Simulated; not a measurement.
## Magnetic state of BaCr2As2 from several starts: cost of one run

PBEsol; plane-wave spin-polarised DFT, collinear, PAW, self-consistent single point; PAW set soft_1. The cell holds 10 atoms.

The cell is doubled to 10 atoms to hold this order.

Contents of input.yaml:

```yaml
crystal:
  lattice:
    - [-2.065104, 2.065104, 6.496691]
    - [4.130208, -4.130208, 12.993382]
    - [2.065104, 2.065104, -6.496691]
  atoms:
    - { symbol: Ba, position: [0.0, 0.0, 0.0] }
    - { symbol: Ba, position: [0.0, 0.5, 0.0] }
    - { symbol: Cr, position: [0.75, 0.125, 0.5], spin: 2.5 }
    - { symbol: Cr, position: [0.75, 0.625, 0.5], spin: -2.5 }
    - { symbol: Cr, position: [0.25, 0.375, 0.5], spin: 2.5 }
    - { symbol: Cr, position: [0.25, 0.875, 0.5], spin: -2.5 }
    - { symbol: As, position: [0.351788, 0.175894, 0.0] }
    - { symbol: As, position: [0.351788, 0.675894, 0.0] }
    - { symbol: As, position: [0.648212, 0.324106, 0.0] }
    - { symbol: As, position: [0.648212, 0.824106, 0.0] }
magnetization:
  spin_polarized: true
kpoints:
  mp_grid: { grid: [14, 7, 14] }
hamiltonian:
  xc: pbesol
  pseudopotentials: { kind: paw, paw: { folder: soft_1 }, xc_functional: pbe }
scf:
  occupations: { method: fermi_dirac, width: 0.1 }
  lower_state_search: "off"
checkpoint:
  write: ground.run
  compress: false
  write_wavefunctions: false
  write_every: 100000
```

Started as:

```
$ dft run input.yaml --threads 4 --pin off --max-ram 8192MiB --backend cpu --events-out ev --progress --plain --runs-dir out
```

The cutoff in use is 420 eV. For reference, a run of the same kind (10 atoms, 144 k-points, 88 bands, 4,315 plane waves and two spins; 14 SCF cycles) took 59 s and 3 GiB on the same hardware.

Q: Estimate wall time and peak memory on 4 threads of Arm Neoverse V2, shared host.

A cutoff of 420 eV is a sphere of radius 10.5 Å⁻¹, so a cell of 222 Å³ holds about V·G³/6π² = 4,332 plane waves. Symmetry cuts the 14×7×14 mesh from 1372 to 372 points. The run has 372 k-points, 88 bands, 4,325 plane waves and two spins. Taking the work of a cycle as k-points × spins × bands × plane waves, that is 2.6 times the reference, or 2.5 min at the reference's 14 cycles. The run needed 16 SCF cycles, which makes it about 2.9 min. One copy of the wavefunctions takes 4.2 GiB at 16 bytes a coefficient, against 1.6 GiB in the reference; grids, projectors and work arrays come on top. Measured: about 2.7 min, with a peak of 6.2 GiB. The estimate holds within 25 %.

[Logs and program files are shortened in this print: banners, set-up blocks, solver, clock and traceback lines can be left out without a mark of their own.]

[Logs are printed without paths, hosts, clocks, repeated set-up lines and the standing remarks that a program may print on its own settings, such as how far it seeks lower states.]

[Hosts, paths, dates, database ids (printed as entryN), source tags and the programs' standing remarks are cut or masked in the printed files.]

[Where a cell is said to come from a database of computed structures, the database is the Materials Project.]
